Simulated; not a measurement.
# Quasiparticle gap of YCrB4 (Pbam)

Wanted: the fundamental gap of YCrB4 (Pbam) with a many-body correction, and what it costs.

Calculated with an electronic-structure code; HSE06, then G0W0 on it, plane waves, PAW.

**What was measured.**

- Gap 200 meV: band gap from B K-edge XAS/XES; X-ray absorption and emission spectroscopy; 300 K; bulk crystal (arc-melted crystal) (“Electronic topological transition of 2D boron by the ion exchange reaction”, 2022, arxiv:2205.05259).

This is a report of a sequence of runs, with most program output left out.

In doubt: masses and optical values from hybrid runs of this build are listed as unsure (step 3), which bears on the screening that GW takes from such a start.

### 1. Set-up

Symmetry: Pbam, No. 55, orthorhombic system. Conventional cell: a = 5.972 Å, b = 11.460 Å, c = 3.461 Å, α = 90.00°, β = 90.00°, γ = 90.00°. Y has 14 B at 2.62 to 2.76 Å nearest. Nearest to Cr lie 10 B at 2.25 to 2.33 Å and 1 Cr at 2.30 Å. Nearest to B lie 3 B at 1.80 to 1.86 Å and 2 Cr at 2.31 Å and 4 Y at 2.72 to 2.74 Å. Nearest to B lie 3 B at 1.74 to 1.86 Å and 2 Cr at 2.33 Å and 4 Y at 2.66 to 2.76 Å. Nearest to B lie 3 B at 1.71 to 1.74 Å and 4 Cr at 2.25 Å and 2 Y at 2.62 Å. Nearest to B lie 3 B at 1.74 to 1.82 Å and 2 Cr at 2.31 Å and 4 Y at 2.70 to 2.72 Å. Farther neighbours are not listed.

Geometry: measured cell, ions relaxed with LDA. The runs that relaxed it are not among those shown. The default PAW set here is soft_2. Its files were made with PBE.

### 2. HSE06 levels on the mesh and at the corners of the zone

The screened hybrid is the usual rung above semilocal functionals: a quarter of exact exchange, cut off beyond a few ångström.

This step: DFT, HSE06, plane waves, PAW.

Contents of input.yaml:

```yaml
crystal:
  lattice:
    - [5.972, 0.0, 0.0]
    - [0.0, 11.46, 0.0]
    - [0.0, 0.0, 3.461]
  atoms:
    - { symbol: "Y", position: [0.1241200588, 0.1503666468, 0.0] }
    - { symbol: "Y", position: [0.8758799412, 0.8496333532, 0.0] }
    - { symbol: "Y", position: [0.6241200588, 0.3496333532, 0.0] }
    - { symbol: "Y", position: [0.3758799412, 0.6503666468, 0.0] }
    - { symbol: Cr, position: [0.1201299695, 0.421778839, 0.0] }
    - { symbol: Cr, position: [0.8798700305, 0.578221161, 0.0] }
    - { symbol: Cr, position: [0.6201299695, 0.078221161, 0.0] }
    - { symbol: Cr, position: [0.3798700305, 0.921778839, 0.0] }
    - { symbol: B, position: [0.2788786994, 0.3166664433, 0.5] }
    - { symbol: B, position: [0.7211213006, 0.6833335567, 0.5] }
    - { symbol: B, position: [0.7788786994, 0.1833335567, 0.5] }
    - { symbol: B, position: [0.2211213006, 0.8166664433, 0.5] }
    - { symbol: B, position: [0.4755978637, 0.1912257198, 0.5] }
    - { symbol: B, position: [0.5244021363, 0.8087742802, 0.5] }
    - { symbol: B, position: [0.9755978637, 0.3087742802, 0.5] }
    - { symbol: B, position: [0.0244021363, 0.6912257198, 0.5] }
    - { symbol: B, position: [0.3876900752, 0.0465439877, 0.5] }
    - { symbol: B, position: [0.6123099248, 0.9534560123, 0.5] }
    - { symbol: B, position: [0.8876900752, 0.4534560123, 0.5] }
    - { symbol: B, position: [0.1123099248, 0.5465439877, 0.5] }
    - { symbol: B, position: [0.3611603252, 0.4674623972, 0.5] }
    - { symbol: B, position: [0.6388396748, 0.5325376028, 0.5] }
    - { symbol: B, position: [0.8611603252, 0.0325376028, 0.5] }
    - { symbol: B, position: [0.1388396748, 0.9674623972, 0.5] }
kpoints:
  mp_grid: { grid: [4, 2, 4] }
  band_path:
    path:
      - [0.0, 0.0, 0.0]
      - [0.5, 0.0, 0.0]
      - [0.5, 0.5, 0.0]
      - [0.0, 0.5, 0.0]
      - [0.0, 0.0, 0.5]
      - [0.5, 0.0, 0.5]
      - [0.5, 0.5, 0.5]
      - [0.0, 0.5, 0.5]
      - [0.25, 0.0, 0.0]
      - [0.0, 0.0, 0.3333333333]
    npoints: 1
hamiltonian:
  xc: hse06
scf:
  occupations: { method: fixed }
  n_extra_bands: 12
output:
  eigenvalues: true
```

Run with:

```
> dft run input.yaml --threads 2 --pin off --max-ram 92160MiB --backend cuda --events-out ev --progress --plain --runs-dir out --devices 1 --max-vram 13GiB
```

Elapsed: 2.9 min, on 1 × NVIDIA H100 80GB HBM3 (shared by 6 runs) with 2 threads of AMD EPYC 7R13 (Zen 3), shared host; peak memory 2.1 GiB.

This step gave:

```yaml
gap: 0.6008 eV
valence_top_at: k = (0.250, 0.000, 0.000)
conduction_bottom_at: k = (0.000, 0.000, 0.333)
least_direct_gap: 0.7638 eV
exact_exchange_fraction: 0.25
```

The gap is indirect, with the least direct gap 0.16 eV higher.

### 3. G0W0 on the 2×2×4 mesh

Now the one-shot GW correction: screening in the RPA, then the self-energy of the levels asked for.

This step: G0W0 on HSE06, plane waves, PAW.

input.yaml, as its differences from that of step 2:

```diff
@@ -31,16 +31,3 @@
 kpoints:
-  mp_grid: { grid: [4, 2, 4] }
-  band_path:
-    path:
-      - [0.0, 0.0, 0.0]
-      - [0.5, 0.0, 0.0]
-      - [0.5, 0.5, 0.0]
-      - [0.0, 0.5, 0.0]
-      - [0.0, 0.0, 0.5]
-      - [0.5, 0.0, 0.5]
-      - [0.5, 0.5, 0.5]
-      - [0.0, 0.5, 0.5]
-      - [0.25, 0.0, 0.0]
-      - [0.0, 0.0, 0.3333333333]
-    npoints: 1
+  mp_grid: { grid: [2, 2, 4] }
 hamiltonian:
@@ -49,4 +36,7 @@
   occupations: { method: fixed }
-  n_extra_bands: 12
-output:
-  eigenvalues: true
+gw:
+  n_empty_bands: 459
+  ecut_chi: 90
+  qp_bands: [v4, c4]
+  qp_kpoints: band_edges
+  screening: { model: contour_deformation }
```

Run time: 2.3 min. Hardware: 1 × NVIDIA H100 80GB HBM3 (shared by 6 runs) with 2 threads; peak memory 3.2 GiB.

Numbers from this step:

```
bands summed                                 : 533
RPA ε∞ on this mesh (eigenvalues)            : 19.67, 20.23, 26.17
plane waves in the screening matrix          : 457
q-points in the mesh                         : 16
G0W0 gap on the mesh                         : 0.4193 eV
k of the valence top                         : -0.5, -0.5, 0
k of the conduction bottom                   : 0, 0, 0.25
starting gap on the mesh                     : 0.6352 eV
Z at the valence top                         : 0.7099
Z at the conduction bottom                   : 0.7280
least direct G0W0 gap on the computed points : 0.5014 eV
```

The gap on the mesh goes from 0.64 eV to 0.42 eV, a correction of −0.22 eV, though a band edge has moved to another state. The start differs from the 0.60 eV found before because this mesh misses an edge.

Limits: finite bands, cutoff and mesh; no spin polarisation; d states lean on the start; no spin-orbit coupling; coarse k mesh. v1 is the top filled band, c1 the lowest empty one. Levels before and after the correction, in eV, zero at the valence-band top of each column:

```
       conduction bottom  valence top
HSE06               0.64         0.00
 G0W0               0.42         0.00
```

```
                     level  occupation  energy (eV)
HSE06        (0 0 0.25) v3           2       -0.565
HSE06        (0 0 0.25) v2           2       -0.510
HSE06        (0 0 0.25) v1           2       -0.460
HSE06        (0 0 0.25) c1           0        0.677
HSE06        (0 0 0.25) c2           0        1.265
HSE06        (0 0 0.25) c3           0        1.791
HSE06     (-0.5 -0.5 0) v3           2       -0.785
HSE06  (-0.5 -0.5 0) v2-v1           2       -0.106
HSE06  (-0.5 -0.5 0) c1-c2           0        1.192
HSE06     (-0.5 -0.5 0) c3           0        1.671
 G0W0        (0 0 0.25) v3           2       -0.357
 G0W0        (0 0 0.25) v2           2       -0.504
 G0W0        (0 0 0.25) v1           2       -0.345
 G0W0        (0 0 0.25) c1           0        0.419
 G0W0        (0 0 0.25) c2           0        0.982
 G0W0        (0 0 0.25) c3           0        1.431
 G0W0     (-0.5 -0.5 0) v3           2       -0.901
 G0W0  (-0.5 -0.5 0) v2-v1           2        0.000
 G0W0  (-0.5 -0.5 0) c1-c2           0        0.835
 G0W0     (-0.5 -0.5 0) c3           0        1.225
```

The parts of the quasiparticle energy at the two band edges (eV; QP = start + Σx + Σc − Vxc):

```
 run               edge  start      Σx     Σc     Vxc     Z     QP
G0W0        valence top  13.22  -23.28   1.53  -22.64  0.71  14.11
G0W0  conduction bottom  14.01  -16.52  -3.22  -20.27  0.73  14.53
```

For a hybrid start, Vxc holds its share of exact exchange. Where G0W0 reorders the edges (G0W0), the two states listed lie further apart at the start than the starting gap.

### 4. What came out

- HSE06 gap: 0.60 eV, indirect
- G0W0 gap on the mesh: 0.42 eV, from k = (-0.500, -0.500, 0.000) to k = (0.000, 0.000, 0.250)
- GW settings: 2×2×4 mesh, 459 empty bands, screening to 90 eV
- known limits: not at the basis limit; no spin polarisation; d states lean on the start; no spin-orbit coupling; coarse k mesh

The correction moves the gap on the mesh from 0.64 eV to 0.42 eV (−0.22 eV). The two states that bound the G0W0 gap shift by +0.89 and +0.53 eV on the run's own scale. G0W0 reorders the edges: its gap runs from (-0.500, -0.500, 0.000) to (0.000, 0.000, 0.250), states that lie 0.78 eV apart in HSE06. Like for like they move by −0.36 eV; the correction varies over the zone, so a rigid shift is only rough here. Z is 0.71 and 0.73 at the edges, as usual for well-defined quasiparticles. Bands and cutoff are finite, so the gap is not at the basis limit. The miss can reach some tenths of an eV and take either sign; the mesh is an error of its own. Against experiment, by G0W0@HSE06: the gap of 0.42 eV lies +0.22 eV from the measured 200 meV (electronic, 300 K, 2022). The calculation has static nuclei and no excitons; a measured gap holds zero-point and thermal motion, which mostly lowers it. The 2×2×4 mesh is coarse for this cell (its supercell is 12 Å along the shortest edge). The RPA ε∞ on it, from the HSE06 start, is 19.67, 20.23 and 26.17; such meshes misread the long-range screening, most where the gap is narrow. The program warns that the mesh is coarse for exact exchange, which bears on the hybrid start's gap. The runs have no spin polarisation. For a closed low-spin shell that is the natural state; where a d or f shell is open it is a constraint, and the gap is then not the crystal's own. With d states at the gap, one-shot GW leans hard on its start. The many-body steps are scalar-relativistic: spin-orbit coupling is not in them.

[Paths, hosts, dates, memory and timing lines, banners, echoed tables and standing remarks are left out of the program output.]

[Logs are printed without paths, hosts, clocks, repeated set-up lines and the standing remarks that a program may print on its own settings, such as how far it seeks lower states.]

[Runs of the session that timed out or met a known fault of the program may be left out.]

[Cells called generated may have been cut or substituted from an entry of the Crystallography Open Database or the Materials Project.]

[Hosts, paths, dates, database ids (printed as entryN), source tags and the programs' standing remarks are cut or masked in the printed files.]
